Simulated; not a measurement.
# MgO (Fm-3m): N_O, q = 0, part 2 of 2

Wanted: the geometry of N_O at charge 0 in MgO (Fm-3m), and the states that it brings. We take a cell of 54 host atoms with 1 O taken out and 1 N put in.

Plane-wave PAW DFT, r2SCAN; relaxation and single points of a defect supercell.

So far: The structure; Geometry, r2SCAN.

**3. Single point**

Level of this step: plane-wave PAW DFT, r2SCAN; single point of a neutral defect supercell on the structure relaxed with r2SCAN; PAW set soft_1.

Defect states can disperse in a cell of this size, so the energy is taken again at a 2×2×2 shifted mesh, on the relaxed structure. This run also reports how far each state near the gap is spread, and the spin density at the nuclei.

The sampling is now a 2×2×2 shifted mesh.

The input, q0_M1.point/input.yaml:

```yaml
crystal:
  checkpoint: "../q0_M1.relax.run"
  host: checkpoint
basis:
  ecutwfc: 500
  xc_grid: 2
hamiltonian:
  xc: r2scan
  pseudopotentials: { kind: paw, paw: { folder: soft_1 } }
kpoints:
  mp_grid: { grid: [2, 2, 2], shift: [0.5, 0.5, 0.5] }
magnetization:
  spin_polarized: true
  initial_magnetization: 1
  spin_locking: { lock_magnetization: hard }
scf:
  occupations: { method: fermi_dirac, width: 0.01 }
  max_iter: 100
output:
  forces: true
  eigenvalues: true
  charged_corrections:
    epsilon: 3.24
    static_epsilon: 10.37
    defect_position: [0.5, 0.5, 0.5]
  eigenstates: { localisation: true }
  populations: true
  efg: {}
  band_densities: [{ bands: [v1, v1] }, { bands: [c1, c1] }]
  write_density: true
  write_potential: true
  volumetric_format: npy
  elf: true
checkpoint:
  read: "../q0_M1.relax.run"
  write: "../q0_M1.point.run"
  compress: false
  write_wavefunctions: false
  write_every: 100000
```

Command:

```console
> dft run input.yaml --threads 4 --pin off --max-ram 7536MiB --backend cpu --events-out ev --progress --plain --runs-dir out
```

Numbers of over 12 decimals in the logs are rounded to 6 here.

Output:

```text
[...]
crystal.checkpoint: the structure is that of <dir>, a `relax` run, at its step 11: its result, under r2scan at a charge of 0 e; 54 atoms read, 0 with a starting moment; crystal.structure_sha256 for this input is
[...]
Crystal: 54 atoms, lattice volume = 502.776 Å³
Basis set: ecut = 500 eV, 12675 PW (Γ), exchange–correlation on 144×144×144 points (8 copies of the dense FFT grid, shifted against one another)
Bands: 270, of which v1, the nominal top of the filled ones, is band 216 counted from 1 (215 counted from 0)
Symmetry: 1 space group operations
[...]
k-points: 4 of 8 (time reversal used)
[...]
Stability of the state it starts from, as read at its close in the collinear treatment: not read, because the mixer in use, unlike msr1, does not test its closes by its own steps (another_mixer); its run was given moments
Starting moments: Σ|m| = 1 μB on 54 of 54 sites; this step starts from the density that it was given
[...]
SCF iter  13: F=-67267.437136 eV  HF=-67267.437136 eV  |F-HF|=1.59e-9  |Δ(HF+E_count)|=   4.61e-8  Δρ=6.59e-7 (↑5.53e-7 ↓6.59e-7)  dr2=3.34e-9  dr2_τ=6.07e-11  dr2_m=1.38e-10  M=1.000 μB ∫|m|=1.140 μB  ethr=6.51e-12  ⟨swp⟩=9.5  Hψ=12585  notcnv=0
SCF 1 converged in 13 iterations: F = -67267.437136 eV  dr2 = 3.34e-9
[...]
this state was not tested for a lower state beside it, because the mixer in use, unlike msr1, does not test its closes by its own steps (another_mixer; see scf.mixing.algorithm and scf.lower_state_search)
SCF converged after 13 iterations
Magnetization: 1.0000 μB (216.0000 up, 215.0000 down)
Absolute magnetization: 1.1366 μB (∫|ρ↑−ρ↓|, with the PAW one-centre terms)
[...]
Per-site moments (μB) at R_I (Å): [(-1.0695531788505387e-5, 0.865068), (0.000961751, 0.864936), (-3.8516515846810195e-5, 0.858431), [... 51 left out ...]
Free energy (F): -67267.437136 eV
[...]
Internal energy: -67267.437136 eV  (E = F + TS)
E sigma→0 (E₀):  -67267.437136 eV
Fermi energy:    8.898915 (↑ 11.005448, ↓ 8.898915) eV
[...]
--- Forces (eV/Å), atoms counted from 1 ---
  atom   1  Mg     0.00287148    -0.00088978    -0.00147125
  atom   2  O      0.00342993     0.00901517    -0.01062715
  [... 9 atoms left out ...]
  atom  12  O     -0.00468992    -0.00196562     0.02592306
  [... 15 atoms left out ...]
  atom  28  N      0.00347073    -0.00513202     0.00005444
  atom  29  Mg     0.03371245     0.02397603     0.01539628
  [... 2 atoms left out ...]
  atom  32  O      0.00100384     0.01019914    -0.03264424
  atom  33  Mg     0.04389962    -0.05108418     0.01253060
  [... 1 atom left out ...]
  atom  35  Mg     0.04938280    -0.04487134    -0.02836288
  [... 8 atoms left out ...]
  atom  44  O      0.00554908     0.00074470    -0.03003958
  atom  45  Mg    -0.05332511     0.05078297     0.03317456
  [... 1 atom left out ...]
  atom  47  Mg    -0.04638734     0.05497167    -0.01079832
  [... 3 atoms left out ...]
  atom  51  Mg    -0.02915850    -0.02705574    -0.01907193
  [... 3 atoms left out ...]
  max |Σ_I F_I| component: 1.85e-2 eV/Å
--- PAW observables at the nuclei: V_zz in 10²¹ V/m², potentials from the cell's mean, atoms counted from 1 ---
  [... 22 lines on atoms farther from the defect left out ...]
  atom  12  O  V_zz =    +0.975827   η = 0.3216   by run symmetry: allowed
            electrostatic potential = -624.194646 V   contact ρ = 2153.607284 e/Å³   contact ρ_s (e/Å³): all electrons +0.099098, valence +0.161631
  [... 30 lines on atoms farther from the defect left out ...]
  atom  28  N  V_zz =   +13.169576   η = 0.0159   by run symmetry: allowed
[...]
atom  29  Mg V_zz =    -0.298726   η = 0.4162   by run symmetry: allowed
[...]
atom  32  O  V_zz =    +0.765463   η = 0.3740   by run symmetry: allowed
[...]
atom  33  Mg V_zz =    -0.705032   η = 0.1419   by run symmetry: allowed
[...]
atom  35  Mg V_zz =    -0.590356   η = 0.1664   by run symmetry: allowed
[...]
atom  44  O  V_zz =    +0.977862   η = 0.3250   by run symmetry: allowed
[...]
atom  45  Mg V_zz =    -0.595626   η = 0.1659   by run symmetry: allowed
[...]
atom  47  Mg V_zz =    -0.713247   η = 0.1396   by run symmetry: allowed
[...]
atom  51  Mg V_zz =    -0.299022   η = 0.4133   by run symmetry: allowed
[...]
--- Band table (eV; the first three rows and the last of 8) ---
[...]
[... further k-points left out ...]
--- Löwdin populations: 54 sites ---
  site symbol       q [e]    m [muB]
     0     Mg      8.4350     0.0000
     1      O      7.4245     0.0011
  [... 9 atoms left out ...]
    11      O      7.4071     0.0347
  [... 15 atoms left out ...]
    27      N      6.4838     0.8540
    28     Mg      8.4413    -0.0024
  [... 2 atoms left out ...]
    31      O      7.4097     0.0303
    32     Mg      8.4439    -0.0037
  [... 1 atom left out ...]
    34     Mg      8.4432    -0.0034
  [... 8 atoms left out ...]
    43      O      7.4071     0.0347
    44     Mg      8.4432    -0.0034
  [... 1 atom left out ...]
    46     Mg      8.4439    -0.0037
  [... 3 atoms left out ...]
    50     Mg      8.4414    -0.0024
  [... 3 atoms left out ...]
  spilling = 0.008619 (of n_electrons = 431.000000)
--- Band densities, each state counted as filled ---
  window                                       electrons  max residual (eV)  cut levels
  bands: [v1, v1]                    1.000000 + 1.000000             1.3e-4           0
  bands: [c1, c1]                    1.000000 + 1.000000             4.0e-4           0
```

Wall time 3.9 min (4 threads of Intel Xeon Platinum 8259CL at 2.50GHz (Skylake/Cascade Lake), shared host); peak memory 3.9 GiB.

Under r2SCAN at a 2×2×2 shifted mesh the largest force component on this structure is 0.05 eV/Å.

States next to the filling edge at the first k-point, on the run's own zero (eigenstates.tsv). The participation number counts the atoms that a state is spread over, of 54; bands count from 0.

```
spin  band  energy (eV)  occupation  participation  largest share on  share
down   209        7.290        1.00           25.5                O2   0.07
down   210        7.297        1.00           25.5               O54   0.07
down   211        7.543        1.00           26.3               O14   0.05
down   212        7.556        1.00           27.5                O4   0.05
down   213        8.205        1.00            2.8               N28   0.59
down   214        8.398        1.00            3.1               N28   0.55
down   215        9.627        0.00            2.4               N28   0.64
down   216       13.915        0.00           53.4               O14   0.02
down   217       15.816        0.00           52.9                O2   0.02
down   218       16.492        0.00           50.7                O2   0.03
down   219       16.503        0.00           51.1               O24   0.03
  up   210        7.275        1.00           25.9                O2   0.07
  up   211        7.337        1.00           29.6               N28   0.06
  up   212        7.521        1.00           25.5               O14   0.05
  up   213        7.633        1.00           28.0               N28   0.08
  up   214        7.907        1.00            3.2               N28   0.55
  up   215        8.116        1.00            3.7               N28   0.49
  up   216       13.895        0.00           53.5               O14   0.02
  up   217       15.801        0.00           53.0                O2   0.02
  up   218       16.480        0.00           50.8               O42   0.03
  up   219       16.493        0.00           50.9               O18   0.03
  up   220       16.501        0.00           50.0                O6   0.04
```

Under r2SCAN at the first k-point of a 2×2×2 shifted mesh, the highest filled state is spin down, spread over 3 of 54 atoms, and the lowest empty one, 1.23 eV above it, is spin down, spread over 2 of 54 atoms.

Valence electrons by atom (Löwdin), nearest atoms first, with the excess over far atoms of the same element, which can also hold differences between inequivalent host sites (the log counts sites from 0):

```
atom  distance from the centre (Å)  electrons  excess
 N28                          0.00      6.484       -
Mg47                          2.12      8.444   0.008
Mg45                          2.12      8.443   0.007
Mg33                          2.12      8.444   0.008
Mg35                          2.13      8.443   0.007
Mg51                          2.14      8.441   0.005
Mg29                          2.15      8.441   0.005
 O44                          2.96      7.407  -0.018
```

The largest moments in the atoms' spheres: N28 0.63, O44 0.04, O12 0.04, O24 0.03, O32 0.03, O30 0.02 μB.

Contact couplings A = (2/3) μ0 ge μB gN μN ρs / (2S h), for each element's most abundant magnetic isotope:

```
atom  isotope  distance from the centre (Å)  contact spin density (e/Å³)  A (MHz)
 N28      14N                          0.00                        0.469     22.5
 O12      17O                          2.96                       0.0991     -8.9
 O44      17O                          2.96                       0.0991     -8.9
 O24      17O                          2.97                       0.0826     -7.4
 O32      17O                          2.97                       0.0825     -7.4
 O30      17O                          2.98                       0.0540     -4.8
 O26      17O                          2.98                       0.0539     -4.8
 O40      17O                          3.00                      -0.0224      2.0
 O16      17O                          3.01                      -0.0223      2.0
 O22      17O                          3.01                      -0.0209      1.9
```

Spin density in the ac plane at fractional y = 0.500, through the centre, with atoms of O and N within 0.45 Å of it.

Values in units of 1e-1 e/Å³, 13 rows by 16 columns, each cell a mean:
```
0.0 0.1 0.0 0.0 0.0 0.0 0.0 0.0 0.0 0.0 0.0 0.0 0.0 0.0 0.0 0.0
0.0 0.2 0.4 0.1 0.0 0.0 0.0 0.1 0.2 0.0 0.0 0.0 0.0 0.0 0.0 0.0
0.0 0.0 0.2 0.6 0.1 0.0 0.0 0.2 0.3 0.0 0.0 0.0 0.0 0.0 0.0 0.0
0.0 0.0 0.0 0.1 0.0 0.0 0.1 0.0 0.0 0.0 0.0 0.0 0.0 0.0 0.0 0.0
0.0 0.0 0.0 0.0 0.0 0.2 0.8 0.9 0.2 0.0 0.0 0.0 0.0 0.0 0.0 0.0
0.0 0.0 0.0 0.0 0.0 0.1 1.4 5.8 2.2 0.0 0.0 0.0 0.0 0.0 0.0 0.0
0.0 0.0 0.0 0.0 0.0 0.0 0.0 1.8 4.7 0.9 0.0 0.0 0.0 0.0 0.0 0.0
0.0 0.0 0.0 0.0 0.0 0.0 0.0 0.5 3.6 2.6 0.4 0.0 0.0 0.0 0.0 0.0
0.0 0.0 0.0 0.0 0.0 0.0 0.0 0.0 0.3 0.5 0.3 0.0 0.0 0.0 0.0 0.0
0.0 0.0 0.0 0.0 0.0 0.0 0.0 0.1 0.0 0.0 0.0 0.0 0.2 0.1 0.0 0.0
0.0 0.0 0.0 0.0 0.0 0.0 0.0 0.2 0.4 0.0 0.0 0.0 0.4 0.5 0.1 0.0
0.0 0.0 0.0 0.0 0.0 0.0 0.0 0.1 0.2 0.0 0.0 0.0 0.0 0.1 0.3 0.1
0.0 0.0 0.0 0.0 0.0 0.0 0.0 0.0 0.0 0.0 0.0 0.0 0.0 0.0 0.0 0.0
```
Columns run along a (8.9 Å), rows up along c (8.9 Å). Atoms in or near the plane, at fractional coordinates: O at (0.17, 0.17), O at (0.16, 0.50), O at (0.17, 0.83), O at (0.50, 0.17), N at (0.50, 0.50), O at (0.50, 0.83), O at (0.83, 0.17), O at (0.84, 0.50), O at (0.83, 0.83).

Electrostatic potential energy in the ac plane at fractional y = 0.500, through the centre, with atoms of O and N within 0.45 Å of it. With pseudopotentials it is smooth inside the atoms' cores, unlike the true potential.

Ten even steps from '0' (-32 eV) to '9' (11 eV), each cell a mean:
```
9999999999999999999999999
9987899999978999999779999
9952279999722599998313899
9960028999820169999400499
9983016999951039999720289
9998547999997459999985589
9999999999999999999999999
9999999999999999999999999
9999999999999999999999999
9987999999877999999879999
9941279999711599999313899
9950028999810069999400399
9983016999951039999820279
9998547999996459999985489
9999999999999999999999999
9999999999999999999999999
9999999999999999999999999
9987899999978999999779999
9952279999722599998313899
9960028999810169999300499
9983016999951039999720289
9998547999996469999985589
9999999999999999999999999
9999999999999999999999999
```
Columns run along a (8.9 Å; values clipped at the 3rd and 97th percentile), rows up along c (8.9 Å). Atoms in or near the plane, at fractional coordinates: O at (0.17, 0.17), O at (0.16, 0.50), O at (0.17, 0.83), O at (0.50, 0.17), N at (0.50, 0.50), O at (0.50, 0.83), O at (0.83, 0.17), O at (0.84, 0.50), O at (0.83, 0.83).

ELF in the ac plane at fractional y = 0.500, through the centre, with atoms of O and N within 0.45 Å of it. It is the smooth field of the valence electrons, not physical close to the nuclei.

Ten even steps from '_' (0.04) to '@' (0.86), each cell a mean:
```
..==++++--________--++**==..______::++**++::______
::##%%@@%%++..__..**%%@@%%**::____==%%@@@@##==____
::##@@%%%%%%++....**@@%%%%%%##::__==%%@@%%%%%%==__
..**@@##==%%%%==__==%%%%==**@@**..::##@@++++%%##::
__--%%%%**##@@**....**%%##**@@%%--__==%%%%**%%%%++
____==%%@@@@@@##::__::**%%@@@@%%==__..++%%@@@@%%**
______--**%%##++::____::++##%%**::______==**####==
____..__..::--::____....__..::::______..__..::::..
..==**++--______..--++++==::______::++**++::______
--##@@@@%%++..__::**%%%%%%##==____==%%@@@@##==____
--%%@@%%%%%%++..::##@@##**@@@@==__--%%@@%%%%%%==__
..**@@**==%%%%--..**@@##::++@@%%::::##@@++++%%##::
__--%%%%**%%@@++..--%%@@++==@@@@==..==%%%%**%%@@++
..__==%%@@@@@@**..__==%%@@%%%%%%++....++%%@@@@@@**
______--**%%##++..____--**####**--______==**%%##==
________..::--..________..::--::..__....__..::::..
..==++++--________--++++--..______::++**++::______
::##%%@@%%++..__..**%%@@%%**::____==%%@@@@##==____
::##@@%%%%%%++....**@@%%%%%%##::__==%%@@##%%%%==__
..**@@##==%%%%==__==%%%%==##@@**..::##@@++++%%##::
__--%%%%**##@@**....##%%####@@%%::__==%%%%**%%%%++
____==%%@@@@@@##::__::##%%@@@@%%--__..++%%@@@@%%++
______--**%%##++..____::++##%%**::______==**####==
________..::--..____..____::--::______..__..::::..
```
Columns run along a (8.9 Å), rows up along c (8.9 Å). Atoms in or near the plane, at fractional coordinates: O at (0.17, 0.17), O at (0.16, 0.50), O at (0.17, 0.83), O at (0.50, 0.17), N at (0.50, 0.50), O at (0.50, 0.83), O at (0.83, 0.17), O at (0.84, 0.50), O at (0.83, 0.83).

From the caveats of place-levels on the r2SCAN run of this state at a 2×2×2 shifted mesh, each cut to its opening words:

- charge 0 (1 μB): its alignment with the host at atomic sites is doubtful: the cell is too small to show whether the defect's potential has decayed: take a larger one
- charge 0 (1 μB): flagged: stability check not made

**4. Results**

```yaml
charge: 0
total_moment: 1.00 μB, locked in the input
energy_gained_in_the_first_finished_relaxation_of_this_state_as_set_up: 0.90 eV, from the randomly displaced start
largest_displacement_from_the_ideal_sites: 0.06 Å
neighbours_of_n28: Mg 2.12, Mg 2.12, Mg 2.12, Mg 2.13, Mg 2.14, Mg 2.14 Å
move_of_n28_off_its_site: 0.00 Å
highest_filled_state_at_the_first_k_point: spin down, spread over 3 of 54 atoms
lowest_empty_state_at_the_first_k_point: 1.23 eV above it, spin down, spread over 2 of 54 atoms
largest_moment_in_an_atom_s_sphere: 0.63 μB on N28
largest_contact_hyperfine_coupling: 22 MHz (14N, N28)
```

**Reading.** At charge 0 the cell relaxes by 0.90 eV from its start (a figure that depends in part on that start) in its first finished relaxation; after the last one (r2SCAN) atoms stand up to 0.06 Å from the ideal sites; at the first k-point the highest filled state is spread over 3 of 54 atoms and the lowest empty one lies 1.23 eV above it. place-levels (r2SCAN) holds charge 0 at 1 μB, and puts (0/−1) at 1.78 eV above the valence top, with a gap of 5.68 eV. The energy fell by 0.896 eV from the randomly displaced start; against the sites as typed, Mg51 ends farthest off, by 0.06 Å, once the mean shift is taken out. What this leaves open: the images are only 8.9 Å apart; r2SCAN makes the gap too small and tends to spread out bound carriers.

[Logs are printed without paths, hosts, clocks, repeated set-up lines and the standing remarks that a program may print on its own settings, such as how far it seeks lower states.]

[Hosts, paths, dates, database ids (printed as entryN), source tags and the programs' standing remarks are cut or masked in the printed files.]

[A defect's name tells the site on which it was built; relaxed atoms can leave that site.]

[For some hosts the program warned that the k-mesh of the response run may be too coarse for force constants and the static dielectric constant; such warnings are not shown here.]
